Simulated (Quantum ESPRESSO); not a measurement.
# Tellurium: band edges against volume

How do the gap and the masses of Tellurium follow its volume? The cell was relaxed beforehand at this level; its volume lies 1.5 % over that of the starting entry.

Method: DFT PBE, scalar-relativistic, plane waves, GBRV ultrasoft pseudopotentials, in Quantum ESPRESSO 7.5.

The database entry behind the starting cell differs from later determinations by our own check (inner coordinate of an old entry), so it need not match the best structure at ambient conditions.

### 1. The starting structure

It takes space group P3_121 (No. 152, trigonal). Conventional cell: a = 4.476 Å, b = 4.476 Å, c = 5.955 Å, α = 90.00°, β = 90.00°, γ = 120.00°. Te has 2 Te at 2.91 Å nearest.

Coordinates:

```cif
data_structure
_symmetry_space_group_name_H-M 'P3_121'
_symmetry_Int_Tables_number 152
_cell_length_a 4.4759
_cell_length_b 4.4759
_cell_length_c 5.9550
_cell_angle_alpha 90.000
_cell_angle_beta 90.000
_cell_angle_gamma 120.000
_cell_volume 103.32
loop_
_atom_site_label
_atom_site_type_symbol
_atom_site_symmetry_multiplicity
_atom_site_Wyckoff_symbol
_atom_site_fract_x
_atom_site_fract_y
_atom_site_fract_z
_atom_site_occupancy
Te1 Te 3 a 0.27534 0.00000 0.33333 1
```

### 2. Ground state

The ground state of the cell from which the strained cells are made.

scf.in

```
 &control
    calculation='scf',
    prefix='x',
    outdir='./tmp',
    pseudo_dir='./pseudo',
    tprnfor=.true.,
    tstress=.true.,
 /
 &system
    ibrav=0,
    nat=3,
    ntyp=1,
    ecutwfc=40.0,
    ecutrho=240.0,
    occupations='smearing',
    smearing='gaussian',
    degauss=0.002,
 /
 &electrons
    conv_thr=1.0d-12,
    mixing_beta=0.7,
    electron_maxstep=100,
 /
ATOMIC_SPECIES
 Te    127.6000  Te.upf
CELL_PARAMETERS angstrom
     4.475868724    0.000000000    0.000000000
    -2.237934362    3.876216019    0.000000000
     0.000000000    0.000000000    5.955017194
ATOMIC_POSITIONS crystal
 Te     0.275337365   0.000000000   0.333333333
 Te     0.000000000   0.275337365   0.666666667
 Te     0.724662635   0.724662635   0.000000000
K_POINTS automatic
 9 9 6 0 0 0
```

Launch:

```console
> OMP_NUM_THREADS=1 mpirun -n 8 pw.x -nk 8 -in scf.in > scf.out
```

Output:

```text
Program PWSCF v.7.5

     This program is part of the open-source Quantum ESPRESSO suite
     for quantum simulation of materials; please cite
         "P. Giannozzi et al., J. Phys.:Condens. Matter 21 395502 (2009);
         "P. Giannozzi et al., J. Phys.:Condens. Matter 29 465901 (2017);
         "P. Giannozzi et al., J. Chem. Phys. 152 154105 (2020);
     in publications or presentations arising from this work. More details at

[...]
Computing stress (Cartesian axis) and pressure

          total   stress  (Ry/bohr**3)                   (kbar)     P=        0.02
   0.00000017   0.00000000   0.00000000            0.02        0.00        0.00
   0.00000000   0.00000017   0.00000000            0.00        0.02        0.00
   0.00000000   0.00000000   0.00000010            0.00        0.00        0.01

     Writing all to output data dir ./tmp/x.save/ :
     XML data file, charge density, pseudopotentials, collected wavefunctions

   JOB DONE.
[key lines of the parts left out:]
!    total energy              =     -79.49783470 Ry
the Fermi energy is     5.9546 ev
convergence has been achieved in   9 iterations
```

Elapsed: 7.9 s, on 8 MPI ranks of Intel Xeon 6975P-C (Granite Rapids), shared host; peak memory 0.08 GiB; 60 s of CPU time.

This step gave:

| Item | Value |
| --- | --- |
| free energy | -1081.6231 eV |
| energy per atom | -360.5410 eV |
| volume per atom | 34.44 Å³ |
| pressure | 0.001667 GPa |
| gap on the ground-state mesh | 0.1870 eV |

The run ends at a pressure of 0.00 GPa, with forces up to 2.7e-4 eV/Å.

### 3. Cell, V/V0 = 1

The geometry is relaxed under the constraints or the target pressure that the input names.

The unstrained member of the series.

relax.in, as its differences from scf.in of step 2:

```diff
@@ -1,3 +1,3 @@
  &control
-    calculation='scf',
+    calculation='vc-relax',
     prefix='x',
@@ -7,2 +7,5 @@
     tstress=.true.,
+    forc_conv_thr=1.5d-04,
+    etot_conv_thr=1.0d-06,
+    nstep=40,
  /
@@ -16,8 +19,14 @@
     smearing='gaussian',
-    degauss=0.002,
+    degauss=0.001,
  /
  &electrons
-    conv_thr=1.0d-12,
+    conv_thr=1.0d-10,
     mixing_beta=0.7,
     electron_maxstep=100,
+ /
+ &ions
+ /
+ &cell
+    press_conv_thr=0.1,
+    cell_dofree='shape',
  /
```

Launch:

```console
> OMP_NUM_THREADS=1 mpirun -n 8 pw.x -nk 8 -in relax.in > relax.out
```

Output:

```text
[banner, memory and clock lines left out]
Program PWSCF v.7.5

     Message from routine setup:
     using ibrav=0 with symmetry is DISCOURAGED, use correct ibrav instead

     G-vector sticks info

     bravais-lattice index     =            0
     lattice parameter (alat)  =       8.4582  a.u.
     unit-cell volume          =     697.2121 (a.u.)^3
     number of atoms/cell      =            3
     number of atomic types    =            1
[...]
SCF correction compared to forces is large: reduce conv_thr to get better values

     Computing stress (Cartesian axis) and pressure

          total   stress  (Ry/bohr**3)                   (kbar)     P=        0.02
   0.00000017   0.00000000   0.00000000            0.02        0.00        0.00
   0.00000000   0.00000017   0.00000000            0.00        0.02        0.00
  -0.00000000  -0.00000000   0.00000010           -0.00       -0.00        0.01

     XML data file, charge density, pseudopotentials, collected wavefunctions
[key lines of the parts left out:]
!    total energy              =     -79.49783470 Ry
the Fermi energy is     5.9266 ev
convergence has been achieved in   8 iterations
```

Run time: 13 s. Hardware: 8 MPI ranks; peak memory 0.08 GiB; 97 s of CPU time.

Little changed from the start: no atom moved by 0.005 Å and no cell edge by 0.1 %.

The pressure is 0.00 GPa.

### 4. Band edges, V/V0 = 1

The curvature is taken from levels at small steps around each extremum, in 13 directions and at two step lengths.

bands.in

```
 &control
  verbosity = 'high'
    calculation='bands',
    prefix='x',
    outdir='./tmp',
    pseudo_dir='./pseudo',
 /
 &system
  nbnd = 18
    ibrav=0,
    nat=3,
    ntyp=1,
    ecutwfc=40.0,
    ecutrho=240.0,
    occupations='smearing',
    smearing='gaussian',
    degauss=0.001,
 /
 &electrons
  diago_full_acc = .true.
  diago_thr_init = 1.0d-9
    conv_thr=1.0d-10,
    mixing_beta=0.7,
    electron_maxstep=100,
 /
  ATOMIC_SPECIES
 Te    127.6000  Te.upf
CELL_PARAMETERS angstrom
     4.475868724    0.000000000    0.000000000
    -2.237934362    3.876216019    0.000000000
     0.000000000    0.000000000    5.955017194
ATOMIC_POSITIONS crystal
 Te     0.275337365   0.000000000   0.333333333
 Te     0.000000000   0.275337365   0.666666667
 Te     0.724662635   0.724662635   0.000000000
K_POINTS crystal
 265
   0.333333333  0.333333333 -0.500000000 1
   0.361827599  0.319086201 -0.500000000 1
   0.333333333  0.358010091 -0.500000000 1
   0.333333333  0.333333333 -0.462089183 1
   0.353481822  0.340708192 -0.500000000 1
   0.353481822  0.305809987 -0.500000000 1
   0.353481822  0.323259089 -0.473193004 1
   0.353481822  0.323259089 -0.526806996 1
      [... 257 more points cut here ...]
```

Launch:

```console
> OMP_NUM_THREADS=1 mpirun -n 8 pw.x -nk 8 -in bands.in > bands.out
```

Output:

```text
[banner, memory and clock lines left out]
Program PWSCF v.7.5

     Atomic positions and unit cell read from directory:
     ./tmp/x.save/

     Message from routine setup:
     using ibrav=0 with symmetry is DISCOURAGED, use correct ibrav instead

     G-vector sticks info

     bravais-lattice index     =            0
     lattice parameter (alat)  =       8.4582  a.u.
     unit-cell volume          =     697.2121 (a.u.)^3
     number of atoms/cell      =            3
     number of atomic types    =            1
     number of electrons       =        18.00
[...]
-5.8188  -5.7699  -4.3229   0.7914   0.9117   0.9937   4.9867   5.7573
[...]
13.5534  13.7070

          k = 0.3333 0.6058-0.3758 (  2946 PWs)   bands (ev):

[...]
13.5099  13.7161

          k = 0.3333 0.5774-0.3473 (  2943 PWs)   bands (ev):

[...]
13.4714  13.7166

     [... levels at further points cut ...]
          k = 0.2935 0.5444-0.4087 (  2956 PWs)   bands (ev):

    -5.8932  -5.7093  -4.3150   0.7439   0.9436   1.1032   4.8075   5.5671
     5.8410   6.2601   7.0099   7.2949  11.6021  12.2979  12.5540  13.1023
    13.5907  14.1001

     XML data file, pseudopotentials, collected wavefunctions
```

Run time: 19 s. Hardware: 8 MPI ranks; peak memory 0.08 GiB; 2.4 min of CPU time.

Principal masses from central differences at 0.008 and 0.03 1/Å; none where several bands meet, where no mass tensor could be fitted or where the gap at the point is too small for a parabola; 0.04 and 0.08 1/Å away from Γ, extrapolated to zero step, since the plane-wave count jumps with k; further search points (duplicates, points on the flank of a listed extremum, points without a mass tensor) are left out. Band extrema:

```csv
band,point,k1,k2,k3,valleys in the zone,degeneracy,E - E_VBM (eV),direct gap there (eV),m1 (m_e),m2 (m_e),m3 (m_e),DOS mass of one valley (m_e),conductivity mass (m_e),non-parabolicity (1/eV)
conduction,H,0.3333,0.3333,-0.5,2,1,0.187,0.187,0.0495,0.0495,0.063,0.0537,0.0533,2.6
conduction,A,0,0,-0.5,1,2,0.353,1.307,-,-,-,-,-,-
valence,H,0.3333,0.3333,-0.5,2,2,0,0.187,-,-,-,-,-,-
```

Points beside the listed ones lie closer across the gap, so the edges have left them; at the listed points the splitting is 0.187 eV.

### 5. Cell, V/V0 = 0.98

The volume is imposed; shape and ions relax where symmetry leaves them free.

The cell differs from the one that the last finished run ended in (a 4.476 → 4.446 Å, b 4.476 → 4.446 Å, c 5.955 → 5.915 Å).

Changes to relax.in since step 3:

```diff
@@ -35,5 +35,5 @@
 CELL_PARAMETERS angstrom
-     4.475868724    0.000000000    0.000000000
-    -2.237934362    3.876216019    0.000000000
-     0.000000000    0.000000000    5.955017194
+     4.445828431    0.000000000    0.000000000
+    -2.222914215    3.850200362    0.000000000
+     0.000000000    0.000000000    5.915049431
 ATOMIC_POSITIONS crystal
```

Launch:

```console
> OMP_NUM_THREADS=1 mpirun -n 8 pw.x -nk 8 -in relax.in > relax.out
```

Output:

```text
[banner, memory and clock lines left out]
Program PWSCF v.7.5

     Message from routine setup:
     using ibrav=0 with symmetry is DISCOURAGED, use correct ibrav instead

     G-vector sticks info

     bravais-lattice index     =            0
     lattice parameter (alat)  =       8.4014  a.u.
     unit-cell volume          =     683.2679 (a.u.)^3
     number of atoms/cell      =            3
     number of atomic types    =            1
[...]
atom    3 type  1   force =     0.00000839    0.00001453   -0.00000000

     Total force =     0.000029     Total SCF correction =     0.000000

     Computing stress (Cartesian axis) and pressure

          total   stress  (Ry/bohr**3)                   (kbar)     P=        4.67
[...]
-0.00000000   0.00003181  -0.00000000           -0.00        4.68       -0.00
  -0.00000000  -0.00000000   0.00003169           -0.00       -0.00        4.66

     XML data file, charge density, pseudopotentials, collected wavefunctions
[key lines of the parts left out:]
!    total energy              =     -79.49761753 Ry
the Fermi energy is     6.1982 ev
convergence has been achieved in  11 iterations
```

It took 51 s on 8 MPI ranks; peak memory 0.12 GiB.

Step by step:

```csv
step,energy less that of the first step (eV),largest force (eV/Å),volume (Å³)
1,0.0000,0.0966,101.25
2,-0.0006,0.0851,101.25
3,-0.0015,0.0683,101.25
4,-0.0024,0.0438,101.25
5,-0.0032,0.0087,101.25
6,-0.0032,0.0045,101.25
7,-0.0032,0.0055,101.25
8,-0.0033,0.0058,101.25
9,-0.0033,0.0055,101.25
10,-0.0033,0.0043,101.25
11,-0.0033,0.0015,101.25
12,-0.0033,0.0004,101.25
13,-0.0033,0.0004,101.25
```

```csv
"conventional cell, symmetrised",before,after,change
a (Å),4.446,4.431,-0.3 %
b (Å),4.446,4.431,-0.3 %
c (Å),5.915,5.956,+0.7 %
volume (Å³/atom),33.75,33.75,+0.0 %
```

The atoms that moved most (Å, as changes of fractional coordinates times the final cell):

```csv
atom,dx,dy,dz,length
Te2,-0.009,0.015,0.000,0.018
Te3,-0.009,-0.015,0.000,0.018
Te1,0.018,0.000,0.000,0.018
```

The relaxed structure:

```xyz
3
Lattice="4.4305 0.0000 0.0000 -2.2153 3.8369 0.0000 0.0000 0.0000 5.9560" Properties=species:S:1:pos:R:3 pbc="T T T"
Te    1.2375    0.0000    1.9853
Te   -0.6187    1.0717    3.9707
Te    1.5965    2.7653    0.0000
```

The pressure is 0.47 GPa.

The cell grew by 0.0 % in volume. From the first step to the last the energy fell by 0.003 eV, and the largest move was 0.018 Å (Te2 and 2 other atoms alike).

### 6. Band edges, V/V0 = 0.98

bands.in

```
 &control
  verbosity = 'high'
    calculation='bands',
    prefix='x',
    outdir='./tmp',
    pseudo_dir='./pseudo',
 /
 &system
  nbnd = 18
    ibrav=0,
    nat=3,
    ntyp=1,
    ecutwfc=40.0,
    ecutrho=240.0,
    occupations='smearing',
    smearing='gaussian',
    degauss=0.001,
 /
 &electrons
  diago_full_acc = .true.
  diago_thr_init = 1.0d-9
    conv_thr=1.0d-10,
    mixing_beta=0.7,
    electron_maxstep=100,
 /
  ATOMIC_SPECIES
 Te    127.6000  Te.upf
CELL_PARAMETERS angstrom
     4.430518133    0.000000000    0.000000000
    -2.215259066    3.836941255    0.000000000
     0.000000000    0.000000000    5.956000687
ATOMIC_POSITIONS crystal
 Te     0.279302313   0.000000000   0.333333333
 Te     0.000000000   0.279302313   0.666666667
 Te     0.720697687   0.720697687   0.000000000
K_POINTS crystal
 265
   0.333333333  0.333333333  0.500000000 1
   0.361538888  0.319230556  0.500000000 1
   0.333333333  0.357760060  0.500000000 1
   0.333333333  0.333333333  0.537917078 1
   0.353277672  0.340633468  0.500000000 1
   0.353277672  0.306088860  0.500000000 1
   0.353277672  0.323361164  0.526811423 1
   0.353277672  0.323361164  0.473188577 1
      [... 257 more points cut here ...]
```

Launch:

```console
> OMP_NUM_THREADS=1 mpirun -n 8 pw.x -nk 8 -in bands.in > bands.out
```

Output:

```text
[banner, memory and clock lines left out]
Program PWSCF v.7.5

     Atomic positions and unit cell read from directory:
     ./tmp/x.save/
     Atomic positions from file used, from input discarded

     Message from routine setup:
     using ibrav=0 with symmetry is DISCOURAGED, use correct ibrav instead

     G-vector sticks info

     bravais-lattice index     =            0
     lattice parameter (alat)  =       8.4014  a.u.
     unit-cell volume          =     683.2679 (a.u.)^3
     number of atoms/cell      =            3
     number of atomic types    =            1
[...]
-5.5807  -5.5276  -4.1823   0.9405   1.0353   1.1275   5.2498   6.0048
[...]
13.8087  13.9556

          k = 0.3345 0.6076 0.3732 (  2896 PWs)   bands (ev):

[...]
13.7578  13.9658

          k = 0.3345 0.5793 0.4015 (  2898 PWs)   bands (ev):

[...]
13.7171  13.9470

     [... levels at further points cut ...]
          k = 0.3584 0.5315 0.3405 (  2897 PWs)   bands (ev):

    -5.6564  -5.4641  -4.1777   0.8521   1.1098   1.2459   5.0593   5.7874
     6.0337   6.5652   7.1998   7.4808  11.8535  12.3547  13.0124  13.4618
    13.8379  14.2923

     XML data file, pseudopotentials, collected wavefunctions
```

It took 18 s on 8 MPI ranks; peak memory 0.12 GiB.

Principal masses from central differences at 0.008 and 0.03 1/Å; none where several bands meet, where no mass tensor could be fitted or where the gap at the point is too small for a parabola; 0.04 and 0.08 1/Å away from Γ, extrapolated to zero step, since the plane-wave count jumps with k; further search points (duplicates, points on the flank of a listed extremum, points without a mass tensor) are left out. Band extrema:

```csv
band,point,k1,k2,k3,valleys in the zone,degeneracy,E - E_VBM (eV),direct gap there (eV),m1 (m_e),m2 (m_e),m3 (m_e),DOS mass of one valley (m_e),conductivity mass (m_e),non-parabolicity (1/eV)
conduction,H,0.3333,0.3333,0.5,2,1,0.1422,0.1422,0.0435,0.0435,0.0587,0.0481,0.0476,2.9
conduction,"(-0.21,0.22,-0.16)",-0.2144,0.2193,-0.1634,6,1,0.3283,0.6651,0.0803,0.163,0.291,0.156,0.136,2.3
valence,H,0.3333,0.3333,0.5,2,2,0,0.1422,-,-,-,-,-,-
```

Points beside the listed ones lie closer across the gap, so the edges have left them; at the listed points the splitting is 0.142 eV, -45 meV against the first member of the series.

### 7. Cell, V/V0 = 1.02

The cell differs from the one that the last finished run ended in (a 4.431 → 4.506 Å, b 4.431 → 4.506 Å, c 5.956 → 5.994 Å).

Changes to relax.in since step 5:

```diff
@@ -35,5 +35,5 @@
 CELL_PARAMETERS angstrom
-     4.445828431    0.000000000    0.000000000
-    -2.222914215    3.850200362    0.000000000
-     0.000000000    0.000000000    5.915049431
+     4.505511102    0.000000000    0.000000000
+    -2.252755551    3.901887072    0.000000000
+     0.000000000    0.000000000    5.994455543
 ATOMIC_POSITIONS crystal
```

Launch:

```console
> OMP_NUM_THREADS=1 mpirun -n 8 pw.x -nk 8 -in relax.in > relax.out
```

Output:

```text
[banner, memory and clock lines left out]
Program PWSCF v.7.5

     Message from routine setup:
     using ibrav=0 with symmetry is DISCOURAGED, use correct ibrav instead

     G-vector sticks info

     bravais-lattice index     =            0
     lattice parameter (alat)  =       8.5142  a.u.
     unit-cell volume          =     711.1564 (a.u.)^3
     number of atoms/cell      =            3
     number of atomic types    =            1
[...]
atom    3 type  1   force =    -0.00003538   -0.00006129   -0.00000000

     Total force =     0.000123     Total SCF correction =     0.000000

     Computing stress (Cartesian axis) and pressure

          total   stress  (Ry/bohr**3)                   (kbar)     P=       -3.66
[...]
0.00000000  -0.00002499   0.00000000            0.00       -3.68        0.00
  -0.00000000  -0.00000000  -0.00002461           -0.00       -0.00       -3.62

     XML data file, charge density, pseudopotentials, collected wavefunctions
[key lines of the parts left out:]
!    total energy              =     -79.49765236 Ry
the Fermi energy is     5.7575 ev
convergence has been achieved in  11 iterations
```

Run time: 47 s. Hardware: 8 MPI ranks; peak memory 0.12 GiB; 6.2 min of CPU time.

The steps of the relaxation:

```csv
step,energy less that of the first step (eV),largest force (eV/Å),volume (Å³)
1,0.0000,0.0891,105.38
2,-0.0006,0.0808,105.38
3,-0.0011,0.0713,105.38
4,-0.0018,0.0568,105.38
5,-0.0026,0.0341,105.38
6,-0.0031,0.0017,105.38
7,-0.0032,0.0053,105.38
8,-0.0032,0.0074,105.38
9,-0.0032,0.0079,105.38
10,-0.0032,0.0052,105.38
11,-0.0032,0.0018,105.38
12,-0.0032,0.0018,105.38
```

```csv
"conventional cell, symmetrised",before,after,change
a (Å),4.506,4.521,+0.4 %
b (Å),4.506,4.521,+0.4 %
c (Å),5.994,5.952,-0.7 %
volume (Å³/atom),35.13,35.13,-0.0 %
```

The atoms that moved most (Å, as changes of fractional coordinates times the final cell):

```csv
atom,dx,dy,dz,length
Te2,0.009,-0.016,0.000,0.018
Te3,0.009,0.016,0.000,0.018
Te1,-0.018,0.000,0.000,0.018
```

Final coordinates:

```
Te
1.0
     4.52141    0.00000    0.00000
    -2.26070    3.91565    0.00000
     0.00000    0.00000    5.95238
Te
3
Direct
  0.27137 0.00000 0.33333
  0.00000 0.27137 0.66667
  0.72863 0.72863 0.00000
```

The pressure is -0.37 GPa.

The cell shrank by 0.0 % in volume. From the first step to the last the energy fell by 0.003 eV, and the largest move was 0.018 Å (Te2 and 2 other atoms alike).

(Continued in part 2 of 3.)

[Launcher and loader lines and one remark on files are left out of these logs.]

[Logs are printed without paths, hosts, clocks, repeated set-up lines and the standing remarks that a program may print on its own settings, such as how far it seeks lower states.]

[Hosts, paths, dates, database ids (printed as entryN), source tags and the programs' standing remarks are cut or masked in the printed files.]
